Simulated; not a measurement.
## AlAu (Pm-3m): relaxing the cell for a phonon run

Task: relax AlAu (Pm-3m) tightly.

Method: DFT PBEsol, scalar-relativistic, plane waves, PAW; PAW set soft_1.

Report form: the programs' logs are mostly left out.

### Step 1. Starting point

It takes space group Pm-3m (No. 221, cubic). Conventional cell: a = 3.224 Å, b = 3.224 Å, c = 3.224 Å, α = 90.00°, β = 90.00°, γ = 90.00°. Nearest to Al lie 8 Au at 2.79 Å. Nearest to Au lie 8 Al at 2.79 Å. Farther neighbours are not listed.

### Step 2. A coarse first look

A quick single point on a coarse mesh tells whether the cell has a gap and how far it is from rest, which sets the k mesh and smearing that follow.

Input file input.yaml:

```yaml
crystal:
  lattice:
    - [3.223942, 0.0, 0.0]
    - [0.0, 3.223942, 0.0]
    - [0.0, 0.0, 3.223942]
  atoms:
    - { symbol: Al, position: [0.0, 0.0, 0.0] }
    - { symbol: Au, position: [0.5, 0.5, 0.5] }
kpoints:
  mp_grid: { grid: [6, 6, 6] }
hamiltonian:
  xc: pbesol
  pseudopotentials: { kind: paw, paw: { folder: soft_1 }, xc_functional: pbe }
scf:
  occupations: { method: gaussian, width: 0.1 }
output:
  forces: true
  stress: true
  eigenvalues: true
```

On the command line:

```
> dft run input.yaml --threads 4 --pin off --max-ram 10240MiB --backend cpu --events-out ev --progress --plain --runs-dir out
```

Wall time 0.27 s (4 threads of Intel Xeon 6975P-C (Granite Rapids), shared host); peak memory 0.32 GiB.

Numbers from this step:

```
pressure          : -5.294 GPa
volume per atom   : 16.75 Å³
gap on the k-mesh : 0 eV
```

The coarse mesh shows no gap and a pressure of -5.3 GPa.

### Step 3. Bringing the structure to rest

Harmonic phonons are second derivatives at a point where the forces vanish, and they are wanted at zero stress, so atoms and cell are relaxed first.

input.yaml, the sections that differ from step 2:

```yaml
kpoints:
  mp_grid: { grid: [14, 14, 14] }
output:
  forces: true
  stress: true
  eigenvalues: true
  write_density: true
  write_potential: true
  elf: true
  volumetric_format: npy
relax:
  adjacent_minimum: "off"
  f_tol: 0.005
  max_steps: 80
  cell: { stress_tol: 0.05 }
# crystal, hamiltonian, scf: as in step 2
```

It took 3 s on 4 threads; peak memory 0.43 GiB.

The steps of the relaxation:

```csv
step,energy less that of the first step (eV),largest force component (eV/Å),pressure (GPa),volume (Å³)
1,0.0000,0.0000,-4.94,33.51
2,-0.0073,0.0000,4.99,30.95
3,-0.0235,0.0000,-0.47,32.18
4,-0.0237,0.0000,-0.01,32.07
5*,-0.0233,0.0000,-0.02,32.07
```

Relaxation steps marked * repeat the geometry before them on a plane-wave basis chosen anew for their cell, so energy and pressure can jump there.

Forces are held to the 48 operations that the run works with; a distortion that breaks them can't arise in this run.

| conventional cell, symmetrised | before | after | change |
| --- | --- | --- | --- |
| a (Å) | 3.224 | 3.177 | -1.5 % |
| b (Å) | 3.224 | 3.177 | -1.5 % |
| c (Å) | 3.224 | 3.177 | -1.5 % |
| volume (Å³/atom) | 16.75 | 16.03 | -4.3 % |

The relaxed structure:

```
Al Au
1.0
     3.17702    0.00000    0.00000
     0.00000    3.17702    0.00000
     0.00000    0.00000    3.17702
Al Au
1 1
Direct
  0.00000 0.00000 0.00000
  0.50000 0.50000 0.50000
```

Numbers from this step:

- pressure: -0.01607 GPa
- volume per atom: 16.03 Å³

Electrostatic potential energy in the ac plane at fractional y = 0.000, with atoms of Al within 0.2 Å of it. With pseudopotentials it is smooth inside the atoms' cores, unlike the true potential.

Ten even steps from '0' (-3 eV) to '9' (25 eV):
```
9940035666530049
5410146666641014
0000356676653000
0013566777665310
3345667777766543
5566677777776665
6666777777777666
6667777777777766
6666777777777666
5566677777776665
3345667777766543
0013566777665310
0000356676653000
5410146666641014
9940035666530049
9950035666530059
```
Columns run along a (3.2 Å; values clipped at the 3rd and 97th percentile), rows up along c (3.2 Å). Atoms in or near the plane, at fractional coordinates: Al at (0.00, 0.00).

Valence density in the ac plane at fractional y = 0.000, with atoms of Al within 0.2 Å of it. It is the smooth field of the valence electrons, not physical close to the nuclei.

Ten even steps from '_' (0.05 e/Å³) to '@' (0.22 e/Å³):
```
____::==####****++****####==::__
..::--**##%%##******##%%##**--::
====**%%%%%%##******##%%%%%%**==
**####%%%%%%##########%%%%%%####
####%%%%%%%%##########%%%%%%%%##
****########%%%%%%%%%%########**
++******####%%@@@@@@%%####******
++++****####%%@@@@@@%%####****++
++******####%%@@@@@@%%####******
****########%%%%%%%%%%########**
####%%%%%%%%##########%%%%%%%%##
**####%%%%%%##########%%%%%%####
====**%%%%%%##******##%%%%%%**==
..::--**##%%##******##%%##**--::
____::==####****++****####==::__
____..==**##**++++++**##**==..__
```
Columns run along a (3.2 Å), rows up along c (3.2 Å). Atoms in or near the plane, at fractional coordinates: Al at (0.00, 0.00).

ELF in the ac plane at fractional y = 0.000, with atoms of Al within 0.2 Å of it. It is the smooth field of the valence electrons, not physical close to the nuclei.

Values, 16 rows by 16 columns:
```
0.22 0.07 0.03 0.13 0.31 0.40 0.37 0.32 0.30 0.32 0.37 0.40 0.31 0.13 0.03 0.07
0.00 0.03 0.09 0.25 0.41 0.44 0.38 0.33 0.31 0.33 0.38 0.44 0.41 0.25 0.09 0.03
0.10 0.13 0.25 0.41 0.47 0.44 0.37 0.31 0.29 0.31 0.37 0.44 0.47 0.41 0.25 0.13
0.26 0.31 0.41 0.47 0.47 0.40 0.33 0.28 0.27 0.28 0.33 0.40 0.47 0.47 0.41 0.31
0.39 0.40 0.44 0.44 0.40 0.34 0.28 0.25 0.24 0.25 0.28 0.34 0.40 0.44 0.44 0.40
0.36 0.37 0.38 0.37 0.33 0.28 0.24 0.22 0.21 0.22 0.24 0.28 0.33 0.37 0.38 0.37
0.32 0.32 0.33 0.31 0.28 0.25 0.22 0.20 0.19 0.20 0.22 0.25 0.28 0.31 0.33 0.32
0.29 0.30 0.31 0.29 0.27 0.24 0.21 0.19 0.19 0.19 0.21 0.24 0.27 0.29 0.31 0.30
0.32 0.32 0.33 0.31 0.28 0.25 0.22 0.20 0.19 0.20 0.22 0.25 0.28 0.31 0.33 0.32
0.36 0.37 0.38 0.37 0.33 0.28 0.24 0.22 0.21 0.22 0.24 0.28 0.33 0.37 0.38 0.37
0.39 0.40 0.44 0.44 0.40 0.34 0.28 0.25 0.24 0.25 0.28 0.34 0.40 0.44 0.44 0.40
0.26 0.31 0.41 0.47 0.47 0.40 0.33 0.28 0.27 0.28 0.33 0.40 0.47 0.47 0.41 0.31
0.10 0.13 0.25 0.41 0.47 0.44 0.37 0.31 0.29 0.31 0.37 0.44 0.47 0.41 0.25 0.13
0.00 0.03 0.09 0.25 0.41 0.44 0.38 0.33 0.31 0.33 0.38 0.44 0.41 0.25 0.09 0.03
0.22 0.07 0.03 0.13 0.31 0.40 0.37 0.32 0.30 0.32 0.37 0.40 0.31 0.13 0.03 0.07
0.81 0.22 0.00 0.10 0.26 0.39 0.36 0.32 0.29 0.32 0.36 0.39 0.26 0.10 0.00 0.22
```
Columns run along a (3.2 Å), rows up along c (3.2 Å). Atoms in or near the plane, at fractional coordinates: Al at (0.00, 0.00).

In this step the volume went from 16.75 to 16.03 Å³/atom.

### Step 4. Relaxing to small forces for the phonons

Phonons need a cell at rest on their own settings, so the relaxation is repeated with tight tolerances on forces and stress, using the mesh and the filling of the phonon run that follows.

Input file input.yaml:

```yaml
crystal:
  lattice:
    - [3.1770188961, 0.0, 0.0]
    - [0.0, 3.1770188961, 0.0]
    - [0.0, 0.0, 3.1770188961]
  atoms:
    - { symbol: Al, position: [0.0, 0.0, 0.0] }
    - { symbol: Au, position: [0.5, 0.5, 0.5] }
kpoints:
  mp_grid: { grid: [16, 16, 16] }
hamiltonian:
  xc: pbesol
  pseudopotentials: { kind: paw, paw: { folder: soft_1 }, xc_functional: pbe }
scf:
  occupations: { method: methfessel_paxton, width: 0.2 }
output:
  forces: true
  stress: true
  eigenvalues: true
relax:
  adjacent_minimum: "off"
  f_tol: 0.001
  max_steps: 60
  cell: { stress_tol: 0.01 }
```

Wall time 2.8 s (4 threads); peak memory 0.44 GiB.

Little changed from the start: no atom moved by 0.005 Å and no cell edge by 0.1 %.

This step gave:

```yaml
pressure: 3.75e-5 GPa
volume_per_atom: 16.04 Å³
```

The forces vanish by symmetry and the pressure is 0.000 GPa, within the tolerances set. The cell now holds 16.04 Å³/atom.

### Step 5. What came out

```
space group after relaxation (within 0.01 Å) : Pm-3m
lattice constant a                           : 3.177 Å
lattice constant b                           : 3.177 Å
lattice constant c                           : 3.177 Å
volume per atom                              : 16.0 Å³
```

**Reading.** The forces vanish by symmetry and the pressure is 0.000 GPa, within the tolerances set. The cell now holds 16.04 Å³/atom. The relaxation keeps the symmetry of its start, so it says nothing on stability against lower symmetry. Spin-orbit coupling is left out, which can matter for the heavy elements here. The PAW files were made for PBE and serve the other functionals too.

[Logs are printed without paths, hosts, clocks, repeated set-up lines and the standing remarks that a program may print on its own settings, such as how far it seeks lower states.]

[Hosts, paths, dates, database ids (printed as entryN), source tags and the programs' standing remarks are cut or masked in the printed files.]
